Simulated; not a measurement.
# Angle-resolved view of monolayer Bi2Se3, strain -3 %

Wanted: the bands by layer, the work function or ionisation potential, and valence spectra of monolayer Bi2Se3, strain -3 %. Spin–orbit coupling is left out of the bands unless a step names it.

Method: DFT, PBEsol, plane-wave PAW, scalar-relativistic; PAW set soft_1.

**1. The structure**

The cell holds 5 atoms: 3 Se and 2 Bi. Cell: a = 4.019 Å, b = 4.019 Å, c = 21.966 Å, α = 90.0°, β = 90.0°, γ = 120.0°. It derives from Bi2Se3. How the cell was made: sheets cut from a layered crystal; 1 sheet; biaxial strain (%): -3. Regions: L1, 1 atom (1 Se); L2, 1 atom (1 Bi); L3, 1 atom (1 Se); rest, 2 atoms (1 Bi and 1 Se). Vacuum lies along c.

**2. Relaxing the atoms**

The cut or typed positions aren't at rest, and spectra shift with geometry, so the relaxation comes first. A dispersion term is on.

Input file input.yaml:

```yaml
crystal:
  lattice:
    - [4.01871, 0.0, 0.0]
    - [-2.009355, 3.4803049506, 0.0]
    - [0.0, 0.0, 21.9661842666]
  atoms:
    - { symbol: Se, position: [0.333333333, 0.666666667, 0.658566098] }
    - { symbol: Bi, position: [0.0, 0.0, 0.587952256] }
    - { symbol: Se, position: [0.666666667, 0.333333333, 0.5] }
    - { symbol: Bi, position: [0.333333333, 0.666666667, 0.412047744] }
    - { symbol: Se, position: [0.0, 0.0, 0.341433902] }
kpoints:
  mp_grid: { grid: [6, 6, 1] }
scf:
  occupations: { method: fermi_dirac, width: 0.02 }
  n_extra_bands: 8
hamiltonian:
  xc: pbesol
  pseudopotentials: { kind: paw, paw: { folder: soft_1 }, xc_functional: pbe }
  dispersion: d3bj
output:
  forces: true
  write_potential: true
  volumetric_format: []
relax:
  f_tol: 0.03
  max_steps: 45
```

On the command line:

```sh
dft run input.yaml --threads 4 --pin off --max-ram 11264MiB --backend cpu --events-out ev --progress --plain --runs-dir out
```

Numbers of over 12 decimals in the logs are rounded to 6 here.

The program printed:

```text
scf.n_extra_bands = 8 over 39 filled bands (N_el = 78.0): the run solves 47 bands
Engine: dft, aarch64-unknown-linux-gnu
Pseudopotentials: kind: paw
Pseudopotential: Se, paw, valence charge 16, recommended cutoff 420 eV (normal), soft_1/Se.paw
Pseudopotential: Bi, paw, valence charge 15, recommended cutoff 420 eV (normal), soft_1/Bi.paw
Functional definition: PBEsol
  exchange = pbesol_x
  correlation = pbesol_c
Crystal: 5 atoms, lattice volume = 307.226 Å³
Basis set: ecut = 420 eV, 6037 PW (Γ), exchange–correlation on 54×54×300 points (8 copies of the dense FFT grid, shifted against one another)
Bands: 47, of which v1, the nominal top of the filled ones, is band 39 counted from 1 (38 counted from 0)
Symmetry: 12 space group operations
Space group: P-3m1 (ITA 164), of the structure as read, at distance tolerance 6.7e-5 Å
k-points: 7 of 36
Non-local potential: Se, projectors of the file, l = 0: 2, l = 1: 2, l = 2: 3, l = 3: 1
Non-local potential: Bi, projectors of the file, l = 0: 2, l = 1: 2, l = 2: 2, l = 3: 1
PAW form: soft (Blöchl's): semilocal exchange-correlation on the pseudo side does not see the compensation charge
PAW frozen core: Se, regenerated for the run's functional, and the local potential with it (the file was generated under x = pbe(κ = 0.804, μ = 0.219515), c = pbe(β = 0.066725))
PAW frozen core: Bi, regenerated for the run's functional, and the local potential with it (the file was generated under x = pbe(κ = 0.804, μ = 0.219515), c = pbe(β = 0.066725))
PAW one-centre angular grid: Se, 590 points (default); XC on 64 Gauss nodes
PAW one-centre angular grid: Bi, 590 points (default); XC on 64 Gauss nodes
Initial density: superposition of atomic densities (neutral atoms: chi_scale 0, normalization atom)
Initial wavefunctions: pseudopotential atomic-orbital guess
Functional: x = pbesol(κ = 0.804, μ = 0.123457), c = pbesol(β = 0.046)
SCF iter   1: F=—  HF=-40765.545256 eV  |F-HF|=—  |Δ(HF+E_count)|=         —  Δρ=2.00e-2  dr2=2.86e0  ethr=3.10e-3  ⟨swp⟩=8.6  Hψ=1440  notcnv=0
preconditioner: auto → Resta (q_TF=auto, 2.171 Å⁻¹)  ε∞=1.8  [insulator: Δε(μ)=1.460 eV  Ē_g=16.343 eV  σ=0.020 eV  W_gap=1.00  n_scr=68 (ndim 8)  ℏωp=14.7 eV  f_vac=0.544  D(μ)=0.00/eV (n_scr^D=0)  ε∞_Penn≈1.8  vacuum switching on, ρ_ref=1.9e-2 e/Å³]
SCF iter   2: F=—  HF=-40764.999605 eV  |F-HF|=—  |Δ(HF+E_count)|=   5.46e-1  Δρ=9.23e-3  dr2=1.65e0  ethr=3.10e-3  ⟨swp⟩=3.0  Hψ=544  notcnv=0  defer=11
SCF iter   3: F=—  HF=-40764.911331 eV  |F-HF|=—  |Δ(HF+E_count)|=   8.83e-2  Δρ=7.29e-3  dr2=8.76e-1  ethr=2.12e-3  ⟨swp⟩=3.3  Hψ=460  notcnv=0  defer=11
SCF iter   4: F=—  HF=-40764.822158 eV  |F-HF|=—  |Δ(HF+E_count)|=   8.92e-2  Δρ=3.76e-3  dr2=1.47e-1  ethr=1.12e-3  ⟨swp⟩=2.1  Hψ=429  notcnv=0  defer=11
SCF iter   5: F=—  HF=-40764.806282 eV  |F-HF|=—  |Δ(HF+E_count)|=   1.59e-2  Δρ=1.01e-3  dr2=5.72e-3  ethr=1.88e-4  ⟨swp⟩=2.6  Hψ=379  notcnv=0  defer=11
SCF iter   6: F=—  HF=-40764.806239 eV  |F-HF|=—  |Δ(HF+E_count)|=   4.37e-5  Δρ=2.05e-4  dr2=9.00e-5  ethr=7.34e-6  ⟨swp⟩=2.0  Hψ=429  notcnv=0  defer=11
SCF iter   7: F=-40764.806274 eV  HF=-40764.806277 eV  |F-HF|=3.51e-6  |Δ(HF+E_count)|=   3.89e-5  Δρ=4.90e-5  dr2=9.65e-6  ethr=2.88e-8  ⟨swp⟩=12.0  Hψ=3157  notcnv=0
SCF 1 converged in 7 iterations: F = -40764.806274 eV  dr2 = 9.65e-6
  greatest PAW one-centre occupation: 1.000 electrons in one spin orbital (limit 2), on the Se atom at site 4 (counted from 0), in its partial waves of l = 2
relax step   1: F+E_penalty+E_count = -40764.80627396 eV  Δ(F+E_penalty+E_count) = +0.000e0 eV  max|allowed force component| = 3.992e-1 eV/Å  Δτ_max = 0.0000 Å  (7 SCF iters, dr2 threshold 2.25e-5 eV, accepted)
Initial density: handed on by an earlier stage of this run
Initial wavefunctions: those handed on with the density
iter 1 solved again at ethr=1.67e-4 eV; its pass at ethr=3.10e-3 eV (dr2=1.30e-1 eV) is discarded
SCF iter   1: F=—  HF=-40764.782577 eV  |F-HF|=—  |Δ(HF+E_count)|=         —  Δρ=2.90e-3  dr2=1.22e-1  ethr=1.67e-4  ⟨swp⟩=1.6  Hψ=1103  notcnv=0  defer=11
preconditioner: auto → Resta (q_TF=auto, 2.171 Å⁻¹)  ε∞=2.5  [insulator: Δε(μ)=1.243 eV  Ē_g=9.279 eV  σ=0.020 eV  W_gap=1.00  n_scr=68 (ndim 8)  ℏωp=11.2 eV  f_vac=0.537  D(μ)=0.00/eV (n_scr^D=0)  ε∞_Penn≈2.5  vacuum switching on, ρ_ref=6.2e-3 e/Å³]
SCF iter   2: F=—  HF=-40764.781536 eV  |F-HF|=—  |Δ(HF+E_count)|=   1.04e-3  Δρ=2.67e-3  dr2=1.43e-1  ethr=1.56e-4  ⟨swp⟩=3.0  Hψ=460  notcnv=0  defer=11
SCF iter   3: F=—  HF=-40764.767121 eV  |F-HF|=—  |Δ(HF+E_count)|=   1.44e-2  Δρ=1.13e-3  dr2=5.16e-3  ethr=1.56e-4  ⟨swp⟩=3.0  Hψ=413  notcnv=0  defer=11
SCF iter   4: F=—  HF=-40764.766116 eV  |F-HF|=—  |Δ(HF+E_count)|=   1.01e-3  Δρ=2.31e-4  dr2=2.04e-4  ethr=6.61e-6  ⟨swp⟩=2.0  Hψ=489  notcnv=0  defer=11
SCF iter   5: F=—  HF=-40764.766128 eV  |F-HF|=—  |Δ(HF+E_count)|=   1.26e-5  Δρ=9.83e-5  dr2=2.59e-5  ethr=2.62e-7  ⟨swp⟩=2.0  Hψ=409  notcnv=0  defer=11
SCF iter   6: F=-40764.766138 eV  HF=-40764.766138 eV  |F-HF|=1.89e-7  |Δ(HF+E_count)|=   9.84e-6  Δρ=1.46e-5  dr2=1.25e-6  ethr=1.28e-8  ⟨swp⟩=11.9  Hψ=2982  notcnv=0
SCF 2 converged in 6 iterations: F = -40764.766138 eV  dr2 = 1.25e-6
relax step   2: F+E_penalty+E_count = -40764.76613831 eV  Δ(F+E_penalty+E_count) = +4.014e-2 eV  max|allowed force component| = 6.655e-1 eV/Å  Δτ_max = 0.1412 Å  (6 SCF iters, dr2 threshold 9.96e-6 eV, rejected (line search))
SCF iter   1: F=—  HF=-40764.832418 eV  |F-HF|=—  |Δ(HF+E_count)|=         —  Δρ=1.73e-3  dr2=3.98e-2  ethr=5.90e-4  ⟨swp⟩=3.9  Hψ=695  notcnv=0  defer=11
preconditioner: auto → Resta (q_TF=auto, 2.171 Å⁻¹)  ε∞=2.4  [insulator: Δε(μ)=1.096 eV  Ē_g=9.421 eV  σ=0.020 eV  W_gap=1.00  n_scr=68 (ndim 8)  ℏωp=11.2 eV  f_vac=0.545  D(μ)=0.00/eV (n_scr^D=0)  ε∞_Penn≈2.4  vacuum switching on, ρ_ref=6.4e-3 e/Å³]
SCF iter   2: F=—  HF=-40764.830700 eV  |F-HF|=—  |Δ(HF+E_count)|=   1.72e-3  Δρ=1.43e-3  dr2=3.58e-2  ethr=5.10e-5  ⟨swp⟩=3.1  Hψ=496  notcnv=0  defer=11
SCF iter   3: F=—  HF=-40764.826767 eV  |F-HF|=—  |Δ(HF+E_count)|=   3.93e-3  Δρ=6.69e-4  dr2=1.85e-3  ethr=4.58e-5  ⟨swp⟩=3.0  Hψ=412  notcnv=0  defer=11
SCF iter   4: F=—  HF=-40764.826398 eV  |F-HF|=—  |Δ(HF+E_count)|=   3.69e-4  Δρ=1.47e-4  dr2=9.71e-5  ethr=2.37e-6  ⟨swp⟩=2.0  Hψ=417  notcnv=0  defer=11
SCF iter   5: F=—  HF=-40764.826420 eV  |F-HF|=—  |Δ(HF+E_count)|=   2.17e-5  Δρ=6.54e-5  dr2=1.30e-5  ethr=1.25e-7  ⟨swp⟩=2.0  Hψ=414  notcnv=0  defer=11
SCF iter   6: F=—  HF=-40764.826424 eV  |F-HF|=—  |Δ(HF+E_count)|=   4.25e-6  Δρ=1.43e-5  dr2=9.46e-7  ethr=1.67e-8  ⟨swp⟩=2.0  Hψ=591  notcnv=0  defer=11
SCF iter   7: F=—  HF=-40764.826424 eV  |F-HF|=—  |Δ(HF+E_count)|=   1.09e-8  Δρ=6.22e-6  dr2=1.62e-7  ethr=1.21e-9  ⟨swp⟩=2.0  Hψ=591  notcnv=0  defer=11
SCF iter   8: F=-40764.826424 eV  HF=-40764.826424 eV  |F-HF|=1.35e-8  |Δ(HF+E_count)|=   1.24e-7  Δρ=2.01e-6  dr2=1.18e-8  ethr=1.28e-10  ⟨swp⟩=10.1  Hψ=2210  notcnv=0
SCF 3 converged in 8 iterations: F = -40764.826424 eV  dr2 = 1.18e-8
relax step   3: F+E_penalty+E_count = -40764.82642425 eV  Δ(F+E_penalty+E_count) = -2.015e-2 eV  max|allowed force component| = 3.310e-2 eV/Å  Δτ_max = 0.0545 Å  (8 SCF iters, accepted)
SCF iter   1: F=—  HF=-40764.826530 eV  |F-HF|=—  |Δ(HF+E_count)|=         —  Δρ=8.42e-5  dr2=1.02e-4  ethr=1.11e-6  ⟨swp⟩=2.0  Hψ=577  notcnv=0  defer=11
preconditioner: auto → Resta (q_TF=auto, 2.171 Å⁻¹)  ε∞=2.4  [insulator: Δε(μ)=1.091 eV  Ē_g=9.425 eV  σ=0.020 eV  W_gap=1.00  n_scr=68 (ndim 8)  ℏωp=11.2 eV  f_vac=0.545  D(μ)=0.00/eV (n_scr^D=0)  ε∞_Penn≈2.4  vacuum switching on, ρ_ref=6.4e-3 e/Å³]
SCF iter   2: F=—  HF=-40764.826569 eV  |F-HF|=—  |Δ(HF+E_count)|=   3.92e-5  Δρ=7.45e-5  dr2=9.94e-5  ethr=1.31e-7  ⟨swp⟩=1.7  Hψ=408  notcnv=0  defer=11
SCF iter   3: F=—  HF=-40764.826568 eV  |F-HF|=—  |Δ(HF+E_count)|=   1.71e-6  Δρ=3.20e-5  dr2=4.06e-6  ethr=1.27e-7  ⟨swp⟩=1.7  Hψ=339  notcnv=0  defer=11
SCF iter   4: F=—  HF=-40764.826567 eV  |F-HF|=—  |Δ(HF+E_count)|=   8.72e-7  Δρ=6.67e-6  dr2=1.68e-7  ethr=5.21e-9  ⟨swp⟩=2.0  Hψ=409  notcnv=0  defer=11
SCF iter   5: F=-40764.826567 eV  HF=-40764.826567 eV  |F-HF|=2.79e-8  |Δ(HF+E_count)|=   2.59e-8  Δρ=2.67e-6  dr2=2.11e-8  ethr=1.28e-10  ⟨swp⟩=10.0  Hψ=2155  notcnv=0
SCF 4 converged in 5 iterations: F = -40764.826567 eV  dr2 = 2.11e-8
relax step   4: F+E_penalty+E_count = -40764.82656690 eV  Δ(F+E_penalty+E_count) = -1.426e-4 eV  max|allowed force component| = 1.129e-3 eV/Å  Δτ_max = 0.0040 Å  (5 SCF iters, accepted)
NSCF: frozen V_eff on 7 k-points
the band table was solved once a step of the walk had ended and its energy, with any forces and stress, was formed, with the checks that follow a solve (1660 applications of the Hamiltonian). They found nothing against the state; the energy, forces and stress were not computed again (output.eigenvalues in the input reference)
WARN: The output density's exchange-correlation potential varies sharply where the density is thin. Do not read a vacuum level from v_tot or v_xc, or from such a field of the output density. On a cell that repeats whose density bears no net charge and no dipole along the vacuum's axis use v_es (v_loc + v_h of the components); under efield.dipole_correction with no amplitude use v_es + v_field, which holds any externa [...]
SCF converged after 5 iterations
Free energy (F): -40764.826567 eV
Harris-Foulkes:  -40764.826567 eV  (|F-HF|=2.79e-8)
Internal energy: -40764.826567 eV  (E = F + TS)
E sigma→0 (E₀):  -40764.826567 eV
Fermi energy:    1.147211 eV
--- Per-component energies (eV) ---
  E_band       = -1957.804496
  E_kinetic    = 838.538072
  E_local      = -60636.588391  (includes V_loc(G=0)·N_el)
  E_nonlocal   = -235.458509
  E_hartree    = 29882.483742
  E_xc         = -557.028136
  E_vxc        = -535.512456  (∫ρ·V_xc dr)
  E_paw        = -27274.145175  (= ΣΔE_a)
  E_vpaw       = -1153.766760  (= ΣTr[D̂ρ^β])
  E_aug_tail   = -0.000651  (compensation charges beyond the density's cutoff)
  E_ewald      = 17215.663616
  E_disp       = -1.496080  (pairwise vdW)
  E_core_change = 3.204944  (= ΣΔE_core)
  E_smearing   = -0.000000  (= −TS)
  E_closure    = -0.000000  (closes the sum)
  Σ components = -40764.826567   (vs F -40764.826567, Δ=0.00e0)
--- Forces (eV/Å), atoms counted from 1 ---
  atom   1  Se     0.00000000    -0.00000000    -0.00112921
  atom   2  Bi    -0.00000000     0.00000000     0.00107174
  atom   3  Se    -0.00000000     0.00000000     0.00000000
  atom   4  Bi     0.00000000    -0.00000000    -0.00107174
  atom   5  Se    -0.00000000     0.00000000     0.00112921
  max |Σ_I F_I| component: 1.16e-17 eV/Å
--- Band table (eV; the first three rows and the last of 7) ---
  k-point 0: bands = [... 35 lower, -0.2269, 0.0148, 0.0148, 0.3655, 1.6746, 2.9099, 2.9099, 3.4785, ... 4 higher]
  k-point 1: bands = [... 35 lower, -0.6842, 0.0322, 0.3043, 0.5840, 2.4036, 3.1501, 3.2673, 3.6893, ... 4 higher]
  k-point 2: bands = [... 35 lower, -1.0368, -0.6746, -0.1383, 0.3265, 2.2952, 3.4773, 3.5716, 4.2107, ... 4 higher]
  k-point 6: bands = [... 35 lower, -1.9086, -0.9137, 0.1145, 0.1145, 2.7346, 3.7202, 3.7202, 4.9442, ... 4 higher]
--- Relaxed structure (4 steps of the walk, 3 accepted, 0 SCFs on fresh bases) ---
  F+E_penalty+E_count = -40764.82656690 eV   max|allowed force component| = 1.129e-3 eV/Å
  atoms:
    - { symbol: Se, position: [0.333333, 0.666667, 0.660862] }
    - { symbol: Bi, position: [-4.2558549260926384e-17, -1.7023419709540433e-17, 0.587912] }
    - { symbol: Se, position: [0.666667, 0.333333, 0.500000] }
    - { symbol: Bi, position: [0.333333, 0.666667, 0.412088] }
    - { symbol: Se, position: [-4.2558549260926384e-17, -1.7023419709540433e-17, 0.339138] }
```

The job ended after 5.3 s (4 threads of Arm Neoverse V2, shared host; peak memory 0.69 GiB).

Step by step:

| step | energy less that of the first step (eV) | largest force component (eV/Å) |
| --- | --- | --- |
| 1 | 0.0000 | 0.3992 |
| 2 | 0.0401 | 0.6655 |
| 3 | -0.0201 | 0.0331 |
| 4 | -0.0203 | 0.0011 |

Relaxation step 2 was tried and not accepted.

The run keeps the 12 symmetry operations that it works with, so distortions that break them were not tested.

The atoms that moved most (Å):

| atom | dx | dy | dz | length |
| --- | --- | --- | --- | --- |
| Se5 | 0.000 | 0.000 | -0.050 | 0.050 |
| Se1 | 0.000 | 0.000 | 0.050 | 0.050 |

Final coordinates:

```cif
data_structure
_symmetry_space_group_name_H-M 'P 1'
_symmetry_Int_Tables_number 1
_cell_length_a 4.0187
_cell_length_b 4.0187
_cell_length_c 21.9662
_cell_angle_alpha 90.000
_cell_angle_beta 90.000
_cell_angle_gamma 120.000
_cell_volume 307.23
loop_
_atom_site_label
_atom_site_type_symbol
_atom_site_fract_x
_atom_site_fract_y
_atom_site_fract_z
_atom_site_occupancy
Se1 Se 0.33333 0.66667 0.66086 1
Bi2 Bi 0.00000 0.00000 0.58791 1
Se3 Se 0.66667 0.33333 0.50000 1
Bi4 Bi 0.33333 0.66667 0.41209 1
Se5 Se 0.00000 0.00000 0.33914 1
```

This step gave:

```
free energy                                                         : -40764.8266 eV
Fermi energy                                                        : 1.147 eV
symmetry operations                                                 : 12
gap on the k-mesh                                                   : 1.091 eV
ionisation potential, upper face                                    : 5.911 eV
upper vacuum level less the lowest empty level (Kohn–Sham affinity) : 4.820 eV
ionisation potential, lower face                                    : 5.911 eV
```

The relaxation ends 4.1 meV an atom lower, with a largest force component of 0.0011 eV/Å.

**3. Layer-resolved bands, DOS and potential**

The main run: bands along the zone's path, the projected DOS and the planar potential.

Input file input.yaml:

```yaml
crystal:
  lattice:
    - [4.0187100001, 0.0, 0.0]
    - [-2.009355, 3.4803049505, 0.0]
    - [0.0, 0.0, 21.9661842666]
  atoms:
    - { symbol: Se, position: [0.3333333333, 0.6666666667, 0.6608618464] }
    - { symbol: Bi, position: [0.0, 0.0, 0.5879121391] }
    - { symbol: Se, position: [0.6666666667, 0.3333333333, 0.5] }
    - { symbol: Bi, position: [0.3333333333, 0.6666666667, 0.4120878609] }
    - { symbol: Se, position: [0.0, 0.0, 0.3391381536] }
kpoints:
  mp_grid: { grid: [6, 6, 1] }
scf:
  occupations: { method: fermi_dirac, width: 0.02 }
  n_extra_bands: 9
hamiltonian:
  xc: pbesol
  pseudopotentials: { kind: paw, paw: { folder: soft_1 }, xc_functional: pbe }
output:
  forces: true
  write_potential: true
  volumetric_format: []
  dos:
    projected: true
    de: 0.05
    e_range: [-30, 12]
    method: { smearing: { sigma: 0.12, scheme: gaussian } }
  eigenstates:
    kpoints:
      - [0.33333333, 0.33333333, 0.0]
      - [0.31666667, 0.31666667, 0.0]
      - [0.3, 0.3, 0.0]
      - [0.28333333, 0.28333333, 0.0]
      - [0.26666667, 0.26666667, 0.0]
      - [0.25, 0.25, 0.0]
      # [... 40 more points ...]
      - [0.36666667, 0.26666667, 0.0]
      - [0.35, 0.3, 0.0]
    e_range: [-8.0, 6.0]
    unfold:
      supercell_matrix: [[1, 0, 0], [0, 1, 0], [0, 0, 1]]
      layers:
        axis: 3
        edges: [0.15704, 0.442731, 0.442831, 0.557169, 0.557269, 0.842959]
```

The program printed:

```text
[...]
Crystal: 5 atoms, lattice volume = 307.226 Å³
Basis set: ecut = 420 eV, 6037 PW (Γ), exchange–correlation on 54×54×300 points (8 copies of the dense FFT grid, shifted against one another)
Bands: 48, of which v1, the nominal top of the filled ones, is band 39 counted from 1 (38 counted from 0)
Symmetry: 12 space group operations
[...]
k-points: 7 of 36
[...]
SCF iter   1: F=—  HF=-40764.081803 eV  |F-HF|=—  |Δ(HF+E_count)|=         —  Δρ=2.01e-2  dr2=3.09e0  ethr=3.10e-3  ⟨swp⟩=8.7  Hψ=1490  notcnv=0
[...]
SCF iter   9: F=-40763.330487 eV  HF=-40763.330487 eV  |F-HF|=6.24e-9  |Δ(HF+E_count)|=   1.50e-7  Δρ=2.00e-6  dr2=1.62e-8  ethr=1.28e-10  ⟨swp⟩=19.0  Hψ=2905  notcnv=0
SCF 1 converged in 9 iterations: F = -40763.330487 eV  dr2 = 1.62e-8
[...]
NSCF: frozen V_eff on 48 k-points
[...]
SCF converged after 9 iterations
Free energy (F): -40763.330487 eV
[...]
Internal energy: -40763.330487 eV  (E = F + TS)
E sigma→0 (E₀):  -40763.330487 eV
Fermi energy:    1.146940 eV
[...]
--- Forces (eV/Å), atoms counted from 1 ---
  atom   1  Se     0.00000000    -0.00000000     0.07863432
  atom   2  Bi    -0.00000000     0.00000000     0.07869514
  atom   3  Se     0.00000000     0.00000000     0.00000000
  atom   4  Bi     0.00000000     0.00000000    -0.07869514
  atom   5  Se    -0.00000000     0.00000000    -0.07863432
  max |Σ_I F_I| component: 1.39e-17 eV/Å
--- Band table (eV; the first three rows and the last of 7) ---
  k-point 0: bands = [... 35 lower, -0.2271, 0.0145, 0.0145, 0.3653, 1.6743, 2.9096, 2.9096, 3.4782, ... 5 higher]
  k-point 1: bands = [... 35 lower, -0.6844, 0.0320, 0.3041, 0.5838, 2.4033, 3.1498, 3.2670, 3.6890, ... 5 higher]
  k-point 2: bands = [... 35 lower, -1.0370, -0.6748, -0.1386, 0.3263, 2.2950, 3.4771, 3.5713, 4.2105, ... 5 higher]
  k-point 6: bands = [... 35 lower, -1.9089, -0.9140, 0.1143, 0.1143, 2.7343, 3.7199, 3.7199, 4.9439, ... 5 higher]
```

Elapsed: 7.6 s, on 4 threads; peak memory 0.81 GiB.

This step gave:

- free energy: -40763.3305 eV
- zero of energy: valence-band maximum
- share of occupied states in no projected shell: 0.0044 of the occupied states in the window
- ionisation potential, upper face: 5.796 eV
- upper vacuum level less the lowest empty level (Kohn–Sham affinity): 4.821 eV
- ionisation potential, lower face: 5.796 eV
- gap on the path: 0.9755 eV

A(k,E), total over k along the path and E. Zero: valence-band maximum.

Values in eV⁻¹, 12 rows by 16 columns, each cell a mean:
```
1.98 2.10 1.83 1.56 0.76 0.42 0.43 0.42 0.56 1.46 2.15 2.03 1.90 1.98 1.73 1.93
1.07 0.76 1.07 1.44 2.05 2.09 1.72 1.84 1.91 1.94 1.56 1.42 1.43 1.28 1.21 1.10
1.54 2.05 2.27 2.16 2.07 1.89 2.30 2.14 2.27 1.74 1.58 1.66 1.69 1.86 1.77 1.52
0.48 0.34 0.32 0.50 0.87 1.43 1.21 1.40 1.07 0.95 0.92 0.91 0.92 0.72 0.43 0.48
0.25 0.26 0.32 0.52 0.86 0.95 0.88 0.89 0.77 0.65 0.38 0.27 0.25 0.27 0.27 0.25
1.64 1.74 1.97 1.91 1.84 2.65 3.99 3.19 2.34 1.94 1.71 1.70 1.64 1.56 1.65 1.64
1.13 1.20 1.27 1.74 2.73 3.38 3.08 3.44 3.08 2.40 2.42 2.12 1.97 1.74 1.18 1.12
1.76 1.78 2.33 2.36 2.18 1.31 0.67 0.90 1.83 2.23 2.01 1.93 1.84 1.78 1.86 1.78
1.98 1.85 1.53 1.63 0.74 0.17 0.12 0.13 0.39 1.02 1.13 1.46 1.74 2.03 2.19 2.01
1.53 1.49 0.95 0.26 0.10 0.07 0.06 0.06 0.08 0.23 0.77 0.85 0.77 0.84 1.13 1.48
0.16 0.14 0.10 0.07 0.05 0.04 0.03 0.04 0.04 0.06 0.10 0.20 0.31 0.27 0.19 0.16
0.06 0.05 0.05 0.04 0.03 0.03 0.02 0.02 0.03 0.03 0.04 0.05 0.06 0.06 0.06 0.06
```
Columns: k along the path (Å⁻¹) from 0 to 2.47; rows upwards: E (eV) from -7.14 to 5.16.

A(k,E), top over k along the path and E. Zero: valence-band maximum.

Ten even steps from '0' (0.01 eV⁻¹) to '9' (2.10 eV⁻¹), each cell a mean:
```
332222100000000001232222222123
223332331100000012333333333322
110112123321112333322222221111
433212333345554232333222112234
123555433222333544333334433321
222112334443333221111111233222
000000000122112211222222100000
000000000001110000000000000000
000000011111111111000000000000
111223333334444432222111112111
222332212358985333223333322222
122211235567677554543333322221
111222345552224543345444331111
432224543321111234332223334444
234553222100000122333332222222
333211320000000001112233444333
322232100000000000110000011233
222100000000000000011110011122
000000000000000000000011110000
000000000000000000000000000000
000000000000000000000000000000
000000000000000000000000000000
```
Columns: k along the path (Å⁻¹) from 0 to 2.47; rows upwards: E (eV) from -7.14 to 5.16.

(Part 1 of 2 ends here.)

[Logs are printed without paths, hosts, clocks, repeated set-up lines and the standing remarks that a program may print on its own settings, such as how far it seeks lower states.]

[Hosts, paths, dates, database ids (printed as entryN), source tags and the programs' standing remarks are cut or masked in the printed files.]

[Maps of the electrostatic potential energy from the program leave out the sawtooth potential of an applied field or a dipole correction, so their vacuum need not be flat; work functions include it.]
